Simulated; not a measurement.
# EuCu2Sb2: parallel and opposed starts

Aim: find out whether EuCu2Sb2 carries moments, and which collinear order costs least.

Method: PBEsol with U = 6 eV on Eu f; plane-wave spin-polarised DFT, collinear, default PAW files, self-consistent single point.

## (1) The starting structure

The structure is tetragonal, space group P4/nmm (No. 129). The conventional cell has a = 4.488 Å, b = 4.488 Å, c = 10.778 Å, α = 90.00°, β = 90.00°, γ = 90.00°. Nearest to Eu lie 8 Sb at 3.38 to 3.61 Å and 8 Cu at 3.40 to 3.47 Å. Nearest to Cu lie 4 Sb at 2.64 Å and 4 Cu at 3.17 Å and 4 Eu at 3.40 Å. Cu has 5 Sb at 2.56 to 2.66 Å and 4 Eu at 3.47 Å nearest. Nearest to Sb lie 4 Cu at 2.66 Å and 4 Sb at 3.17 Å and 4 Eu at 3.61 Å. Nearest to Sb lie 5 Cu at 2.56 to 2.64 Å and 4 Eu at 3.38 Å. Farther neighbours are not listed.

## (2) Start 1: ferro ++

The first start has every moment pointing the same way.

File input.yaml:

```yaml
crystal:
  lattice:
    - [4.4876, 0.0, 0.0]
    - [0.0, 4.4876, 0.0]
    - [0.0, 0.0, 10.7779]
  atoms:
    - { symbol: Eu, position: [0.5, 0.0, 0.23705797], spin: 7.0 }
    - { symbol: Eu, position: [0.0, 0.5, 0.76294203], spin: 7.0 }
    - { symbol: Cu, position: [0.0, 0.0, 0.0] }
    - { symbol: Cu, position: [0.5, 0.5, 0.0] }
    - { symbol: Cu, position: [0.5, 0.0, 0.63265517] }
    - { symbol: Cu, position: [0.0, 0.5, 0.36734483] }
    - { symbol: Sb, position: [0.0, 0.0, 0.5] }
    - { symbol: Sb, position: [0.5, 0.5, 0.5] }
    - { symbol: Sb, position: [0.5, 0.0, 0.87027921] }
    - { symbol: Sb, position: [0.0, 0.5, 0.12972079] }
magnetization:
  spin_polarized: true
kpoints:
  mp_grid: { grid: [8, 8, 4] }
hamiltonian:
  xc: pbesol
  hubbard:
    sites: [{ species: Eu, l: f, u_eff: 6.0 }]
    projectors: ortho-atomic
scf:
  occupations: { method: fermi_dirac, width: 0.15 }
  lower_state_search: "off"
checkpoint:
  write: ground.run
  compress: false
  write_wavefunctions: false
  write_every: 100000
```

The run is started by

```sh
$ dft run input.yaml --threads 8 --pin off --max-ram 16384MiB --backend cpu --events-out ev --progress --plain --runs-dir out
```

Numbers of over 12 decimals in the logs are rounded to 6 here.

The log of the run:

```text
band count auto-derived: 113, from the close of a first SCF at 111 (N_el = 170.0; filled up to band 85; 111 by the electrons, moments and atoms)
Engine: dft, x86_64-unknown-linux-gnu
Pseudopotentials: kind: paw
Pseudopotential: Eu, paw, valence charge 17, recommended cutoff 420 eV (normal), Eu.paw
Pseudopotential: Cu, paw, valence charge 19, recommended cutoff 420 eV (normal), Cu.paw
Pseudopotential: Sb, paw, valence charge 15, recommended cutoff 420 eV (normal), Sb.paw
Functional definition: PBEsol
  exchange = pbesol_x
  correlation = pbesol_c
Crystal: 10 atoms, lattice volume = 217.051 Å³
Basis set: ecut = 420 eV, 4269 PW (Γ)
Bands: 111, of which v1, the nominal top of the filled ones, is band 85 counted from 1 (84 counted from 0)
Symmetry: 16 space group operations
Space group: P4/nmm (ITA 129), of the structure as read, at distance tolerance 6.0e-5 Å
Magnetic group: BNS 129.411 (UNI 1071), of the structure as read, at distance tolerance 6.0e-5 Å
k-points: 45 of 256
Non-local potential: Eu, projectors of the file, l = 0: 3, l = 1: 2, l = 2: 2, l = 3: 3
Non-local potential: Cu, projectors of the file, l = 0: 3, l = 1: 2, l = 2: 3, l = 3: 1
Non-local potential: Sb, projectors of the file, l = 0: 2, l = 1: 2, l = 2: 2, l = 3: 2
PAW form: soft (Blöchl's): semilocal exchange-correlation on the pseudo side does not see the compensation charge
PAW frozen core: Eu, regenerated for the run's functional, and the local potential with it (the file was generated under x = pbe(κ = 0.804, μ = 0.219515), c = pbe(β = 0.066725))
PAW frozen core: Cu, regenerated for the run's functional, and the local potential with it (the file was generated under x = pbe(κ = 0.804, μ = 0.219515), c = pbe(β = 0.066725))
PAW frozen core: Sb, regenerated for the run's functional, and the local potential with it (the file was generated under x = pbe(κ = 0.804, μ = 0.219515), c = pbe(β = 0.066725))
PAW one-centre angular grid: Eu, 590 points (default); XC on 64 Gauss nodes
PAW one-centre angular grid: Cu, 590 points (default); XC on 64 Gauss nodes
PAW one-centre angular grid: Sb, 590 points (default); XC on 64 Gauss nodes
Initial density: superposition of atomic densities (chi_scale 0.1, normalization cell)
Starting moments: Σ|m| = 14 μB on 2 of 10 sites
Initial wavefunctions: pseudopotential atomic-orbital guess
Functional: x = pbesol(κ = 0.804, μ = 0.123457), c = pbesol(β = 0.046)
SCF iter   1: F=—  HF=-69324.532918 eV  |F-HF|=—  |Δ(HF+E_count)|=         —  Δρ=2.31e-1 (↑2.31e-1 ↓1.80e-1)  dr2=8.99e1  dr2_m=5.98e1  M=14.762 μB ∫|m|=15.918 μB  β_m=1.00  ethr=3.10e-3  ⟨swp⟩=6.2  Hψ=36340  notcnv=0
preconditioner: auto → Kerker (q_TF=auto, 2.619 Å⁻¹)  [metal: Δε(μ)=0.012 eV  Ē_g=8.874 eV  σ=0.150 eV  W_gap=0.02  n_scr=56 (ndim 8)  ℏωp=24.4 eV  f_vac=0.000  D(μ)=4.96/eV (n_scr^D=30)]
spin=Collinear: Kerker preconditioning applied to the charge; magnetization (m = ρ↑ − ρ↓) channel mixes plain (no charge-response kernel on spin).
SCF iter   2: F=—  HF=-69308.178355 eV  |F-HF|=—  |Δ(HF+E_count)|=    1.64e1  Δρ=5.85e-2 (↑5.85e-2 ↓3.61e-2)  dr2=8.36e0  dr2_m=1.25e0  M=14.101 μB ∫|m|=14.648 μB  β_m=1.00  ethr=3.10e-3  ⟨swp⟩=4.0  Hψ=29337  notcnv=0  defer=47
SCF iter   3: F=—  HF=-69310.547428 eV  |F-HF|=—  |Δ(HF+E_count)|=    2.37e0  Δρ=2.17e-2 (↑2.17e-2 ↓1.02e-2)  dr2=2.57e0  dr2_m=1.53e-1  M=14.058 μB ∫|m|=14.517 μB  β_m=1.00  ethr=3.10e-3  ⟨swp⟩=2.4  Hψ=20754  notcnv=0  defer=808
SCF iter   4: F=—  HF=-69314.868705 eV  |F-HF|=—  |Δ(HF+E_count)|=    4.32e0  Δρ=9.89e-3 (↑9.89e-3 ↓9.34e-3)  dr2=8.37e-1  dr2_m=1.43e-2  M=14.009 μB ∫|m|=14.397 μB  β_m=1.00  ethr=1.51e-3  ⟨swp⟩=3.0  Hψ=20005  notcnv=0  defer=730
SCF iter   5: F=—  HF=-69317.928952 eV  |F-HF|=—  |Δ(HF+E_count)|=    3.06e0  Δρ=6.95e-3 (↑6.95e-3 ↓6.53e-3)  dr2=3.75e-1  dr2_m=1.94e-3  M=14.013 μB ∫|m|=14.372 μB  β_m=0.30  ethr=4.93e-4  ⟨swp⟩=2.1  Hψ=16654  notcnv=0  defer=741
Mixer restart at iter 5: flushing history
spin-set hold released at iteration 5 (site moments contracting): the magnetisation degrees of freedom join the quasi-Newton model from the next iteration; the mixer history was flushed
SCF iter   6: F=—  HF=-69319.238160 eV  |F-HF|=—  |Δ(HF+E_count)|=    1.31e0  Δρ=3.11e-3 (↑2.87e-3 ↓3.11e-3)  dr2=1.74e-1  dr2_m=3.39e-3  M=14.015 μB ∫|m|=14.367 μB  β_m=0.63  ethr=2.20e-4  ⟨swp⟩=2.0  Hψ=17476  notcnv=0  defer=745
SCF iter   7: F=—  HF=-69320.642016 eV  |F-HF|=—  |Δ(HF+E_count)|=    1.40e0  Δρ=1.42e-2 (↑1.42e-2 ↓1.33e-2)  dr2=9.96e-1  dr2_m=1.23e-2  M=13.988 μB ∫|m|=14.315 μB  β_m=0.45  ethr=1.03e-4  ⟨swp⟩=2.5  Hψ=18627  notcnv=0  defer=745
SCF iter   8: F=—  HF=-69320.426206 eV  |F-HF|=—  |Δ(HF+E_count)|=   2.16e-1  Δρ=2.20e-3 (↑2.20e-3 ↓1.33e-3)  dr2=3.32e-2  dr2_m=4.99e-3  M=14.005 μB ∫|m|=14.335 μB  β_m=0.68  ethr=1.03e-4  ⟨swp⟩=2.0  Hψ=20706  notcnv=0  defer=799
SCF iter   9: F=—  HF=-69320.426936 eV  |F-HF|=—  |Δ(HF+E_count)|=   7.31e-4  Δρ=6.02e-4 (↑6.02e-4 ↓5.63e-4)  dr2=1.25e-2  dr2_m=3.28e-5  M=14.010 μB ∫|m|=14.341 μB  β_m=0.62  ethr=1.95e-5  ⟨swp⟩=2.0  Hψ=10767  notcnv=0  defer=799
[...]
SCF iter  12: F=—  HF=-69320.425261 eV  |F-HF|=—  |Δ(HF+E_count)|=   3.38e-4  Δρ=3.99e-4 (↑3.99e-4 ↓3.55e-4)  dr2=2.09e-3  dr2_m=2.29e-5  M=14.007 μB ∫|m|=14.339 μB  β_m=0.49  ethr=1.55e-6  ⟨swp⟩=2.0  Hψ=16624  notcnv=0  defer=799
SCF iter  13: F=—  HF=-69320.425118 eV  |F-HF|=—  |Δ(HF+E_count)|=   1.43e-4  Δρ=2.36e-4 (↑2.36e-4 ↓2.18e-4)  dr2=7.95e-4  dr2_m=5.04e-6  M=14.007 μB ∫|m|=14.339 μB  β_m=0.63  ethr=1.23e-6  ⟨swp⟩=1.0  Hψ=9265  notcnv=0  defer=798
SCF iter  14: F=—  HF=-69320.425043 eV  |F-HF|=—  |Δ(HF+E_count)|=   7.58e-5  Δρ=5.78e-5 (↑5.78e-5 ↓4.77e-5)  dr2=5.20e-5  dr2_m=8.86e-7  M=14.007 μB ∫|m|=14.339 μB  β_m=0.64  ethr=4.67e-7  ⟨swp⟩=2.0  Hψ=10838  notcnv=0  defer=798
SCF iter  15: F=—  HF=-69320.424877 eV  |F-HF|=—  |Δ(HF+E_count)|=   1.66e-4  Δρ=1.26e-5 (↑1.26e-5 ↓1.11e-5)  dr2=1.87e-6  dr2_m=8.00e-9  M=14.007 μB ∫|m|=14.339 μB  β_m=0.82  ethr=3.06e-8  ⟨swp⟩=1.9  Hψ=13074  notcnv=0  defer=798
SCF iter  16: F=—  HF=-69320.424877 eV  |F-HF|=—  |Δ(HF+E_count)|=   3.12e-7  Δρ=8.75e-6 (↑8.75e-6 ↓8.18e-6)  dr2=5.14e-7  dr2_m=6.61e-9  M=14.007 μB ∫|m|=14.339 μB  β_m=0.84  ethr=1.10e-9  ⟨swp⟩=2.0  Hψ=13321  notcnv=0  defer=798
SCF iter  17: F=-69320.424877 eV  HF=-69320.424877 eV  |F-HF|=1.01e-7  |Δ(HF+E_count)|=   5.69e-8  Δρ=2.88e-6 (↑2.85e-6 ↓2.88e-6)  dr2=6.70e-8  dr2_m=5.07e-10  M=14.007 μB ∫|m|=14.339 μB  ethr=5.88e-11  ⟨swp⟩=11.4  Hψ=48623  notcnv=0
SCF 1, on 111 bands, converged in 17 iterations: F = -69320.424877 eV; the run's SCF on all bands comes behind
  greatest PAW one-centre occupation: 1.000 electrons in one spin orbital (limit 2), on the Cu atom at site 3 (counted from 0), in its partial waves of l = 0
The result of the SCF on 111 bands, without forces or a stress, told ahead of the SCF on all bands, whose result is the run's:
SCF converged after 17 iterations
Magnetization: 14.0070 μB (92.0035 up, 77.9965 down)
Absolute magnetization: 14.3450 μB (∫|ρ↑−ρ↓|, with the PAW one-centre terms)
Spin contamination: 0.2175 ħ² per cell (⟨S²⟩ above its minimum at these occupations)
Per-site moments (μB) at R_I (Å): [(6.945602, 1.393226), (6.945602, 1.393226), (-0.016207, 1.090544), (-0.016207, 1.090544), (-0.00803855, 1.056449), (-0.00803855, 1.056449), (-0.010776, 1.097499), (-0.010776, 1.097499), (-0.020471, 1.056449), (-0.020471, 1.056449)]
Free energy (F): -69320.424877 eV
Harris-Foulkes:  -69320.424877 eV  (|F-HF|=1.01e-7)
Internal energy: -69320.222318 eV  (E = F + TS)
E sigma→0 (E₀):  -69320.323598 eV
Entropy (-TS):   -0.202559 eV (-20.256 meV/atom)
Fermi energy:    12.964872 eV
--- Per-component energies (eV) ---
  E_band       = -2207.114916
  E_kinetic    = 2736.877008
  E_local      = -30111.332944  (includes V_loc(G=0)·N_el)
  E_nonlocal   = 4011.268919
  E_hartree    = 13359.329132
  E_xc         = -1256.989429
  E_vxc        = -1251.994924  (∫ρ·V_xc dr)
  E_hubbard    = 0.325221  (on-site DFT+U / exact-exchange correction)
  E_vhub       = -41.130328  (the Hubbard potential's part of the band-sum identity)
  E_paw        = -37107.135814  (= ΣΔE_a)
  E_vpaw       = -4269.491582  (= ΣTr[D̂ρ^β])
  E_aug_tail   = 0.001047  (compensation charges beyond the density's cutoff)
  E_ewald      = -20955.891358
  E_core_change = 3.325899  (= ΣΔE_core)
  E_smearing   = -0.202559  (= −TS)
  E_closure    = 0.000000  (closes the sum)
  Σ components = -69320.424877   (vs F -69320.424877, Δ=0.00e0)
--- Band table (eV; the first three rows and the last of 90) ---
  k-point 0 ↑: bands = [... 81 lower, 10.9975, 10.9975, 11.0035, 11.0126, 11.0238, 11.2845, 11.2845, 12.8411, ... 22 higher]
  k-point 1 ↑: bands = [... 81 lower, 11.0126, 11.0237, 11.0339, 11.0619, 11.0619, 11.2713, 11.2713, 12.3687, ... 22 higher]
  k-point 2 ↑: bands = [... 81 lower, 11.0128, 11.0237, 11.1088, 11.1088, 11.1962, 11.2544, 11.2544, 11.7370, ... 22 higher]
  k-point 44 ↓: bands = [... 81 lower, 15.9704, 16.9204, 16.9204, 17.4844, 17.4844, 17.7594, 17.7594, 17.9883, ... 22 higher]
Bands: 113, of which v1, the nominal top of the filled ones, is band 85 counted from 1 (84 counted from 0)
Initial density: handed on by an earlier stage of this run
Starting moments: Σ|m| = 14 μB on 2 of 10 sites; this step starts from the density that it was given
iter 1 solved again at ethr=1.93e-7 eV; its pass at ethr=3.10e-3 eV (dr2=3.28e-4 eV) is discarded
SCF iter   1: F=—  HF=-69320.425044 eV  |F-HF|=—  |Δ(HF+E_count)|=         —  Δρ=2.89e-6 (↑2.89e-6 ↓2.84e-6)  dr2=6.93e-8  dr2_m=6.62e-10  M=14.007 μB ∫|m|=14.339 μB  β_m=0.30  ethr=1.93e-7  ⟨swp⟩=3.6  Hψ=70980  notcnv=0
eigensolver tolerance schedule: the retry pair's looser diagonalisation over-reported the residual by 4738.22 of it (diagonalisation noise at 0.42 of the residual, at the tolerance the schedule requests for it); recorded, not acted on — ethr = c·dr2/N_el stays at c = 1.0e-1
preconditioner: auto → Kerker (q_TF=auto, 2.619 Å⁻¹)  [metal: Δε(μ)=0.004 eV  Ē_g=10.560 eV  σ=0.150 eV  W_gap=0.01  n_scr=56 (ndim 8)  ℏωp=24.4 eV  f_vac=0.000  D(μ)=2.74/eV (n_scr^D=8)]
spin=Collinear: Kerker preconditioning applied to the charge; magnetization (m = ρ↑ − ρ↓) channel mixes plain (no charge-response kernel on spin).
SCF iter   2: F=—  HF=-69320.424877 eV  |F-HF|=—  |Δ(HF+E_count)|=   1.67e-4  Δρ=2.54e-6 (↑2.54e-6 ↓2.47e-6)  dr2=3.24e-8  dr2_m=6.26e-11  M=14.007 μB ∫|m|=14.339 μB  β_m=0.29  ethr=4.08e-11  ⟨swp⟩=9.2  Hψ=48237  notcnv=0
SCF iter   3: F=-69320.424877 eV  HF=-69320.424877 eV  |F-HF|=2.04e-9  |Δ(HF+E_count)|=   1.16e-9  Δρ=1.25e-6 (↑1.25e-6 ↓1.25e-6)  dr2=1.23e-8  dr2_m=4.15e-11  M=14.007 μB ∫|m|=14.339 μB  ethr=1.90e-11  ⟨swp⟩=1.5  Hψ=24166  notcnv=0
SCF 2 converged in 3 iterations: F = -69320.424877 eV  dr2 = 1.23e-8
SCF converged after 20 iterations (17 of them on 111 bands)
Magnetization: 14.0070 μB (92.0035 up, 77.9965 down)
Absolute magnetization: 14.3449 μB (∫|ρ↑−ρ↓|, with the PAW one-centre terms)
Spin contamination: 0.2175 ħ² per cell (⟨S²⟩ above its minimum at these occupations)
Per-site moments (μB) at R_I (Å): [(6.945599, 1.393226), (6.945599, 1.393226), (-0.016207, 1.090544), (-0.016207, 1.090544), (-0.00803824, 1.056449), (-0.00803824, 1.056449), (-0.010776, 1.097499), (-0.010776, 1.097499), (-0.020471, 1.056449), (-0.020471, 1.056449)]
Free energy (F): -69320.424877 eV
Harris-Foulkes:  -69320.424877 eV  (|F-HF|=2.04e-9)
Internal energy: -69320.222319 eV  (E = F + TS)
E sigma→0 (E₀):  -69320.323598 eV
Entropy (-TS):   -0.202558 eV (-20.256 meV/atom)
Fermi energy:    12.964842 eV
--- Per-component energies (eV) ---
  E_band       = -2207.123534
  E_kinetic    = 2736.876151
  E_local      = -30111.378584  (includes V_loc(G=0)·N_el)
  E_nonlocal   = 4011.275544
  E_hartree    = 13359.369062
  E_xc         = -1256.988233
  E_vxc        = -1251.993360  (∫ρ·V_xc dr)
  E_hubbard    = 0.325231  (on-site DFT+U / exact-exchange correction)
  E_vhub       = -41.130338  (the Hubbard potential's part of the band-sum identity)
  E_paw        = -37107.137078  (= ΣΔE_a)
  E_vpaw       = -4269.499997  (= ΣTr[D̂ρ^β])
  E_aug_tail   = 0.001047  (compensation charges beyond the density's cutoff)
  E_ewald      = -20955.891358
  E_core_change = 3.325899  (= ΣΔE_core)
  E_smearing   = -0.202558  (= −TS)
  E_closure    = -0.000000  (closes the sum)
  Σ components = -69320.424877   (vs F -69320.424877, Δ=0.00e0)
--- Band table (eV; the first three rows and the last of 90) ---
  k-point 0 ↑: bands = [... 81 lower, 10.9975, 10.9975, 11.0035, 11.0126, 11.0239, 11.2846, 11.2846, 12.8410, ... 24 higher]
  k-point 1 ↑: bands = [... 81 lower, 11.0127, 11.0238, 11.0339, 11.0619, 11.0619, 11.2713, 11.2713, 12.3686, ... 24 higher]
  k-point 2 ↑: bands = [... 81 lower, 11.0128, 11.0237, 11.1088, 11.1088, 11.1962, 11.2544, 11.2544, 11.7370, ... 24 higher]
  k-point 44 ↓: bands = [... 81 lower, 15.9703, 16.9204, 16.9204, 17.4844, 17.4844, 17.7594, 17.7594, 17.9883, ... 24 higher]
Occupation matrices written to <dir>
```

It took 47 s on 8 threads of Intel Xeon Platinum 8559C (Emerald Rapids), shared host; peak memory 2.6 GiB.

The column dr2 measures how far the density is from self-consistency, as an energy; F and HF (Harris–Foulkes) agree once it is small.

Site moment by atom:

| atom | site moment (μB) |
| --- | --- |
| Eu1 | 6.95 |
| Eu2 | 6.95 |
| Cu3 | -0.02 |
| Cu4 | -0.02 |
| Cu5 | -0.01 |
| Cu6 | -0.01 |
| Sb7 | -0.01 |
| Sb8 | -0.01 |
| Sb9 | -0.02 |
| Sb10 | -0.02 |

The run ends ferromagnetic, with moments up to 6.95 μB.

(Continued in part 2 of 2.)

[Logs and program files are shortened in this print: banners, set-up blocks, solver, clock and traceback lines can be left out without a mark of their own.]

[Logs are printed without paths, hosts, clocks, repeated set-up lines and the standing remarks that a program may print on its own settings, such as how far it seeks lower states.]

[Hosts, paths, dates, database ids (printed as entryN), source tags and the programs' standing remarks are cut or masked in the printed files.]

[Where a cell is said to come from a database of computed structures, the database is the Materials Project.]
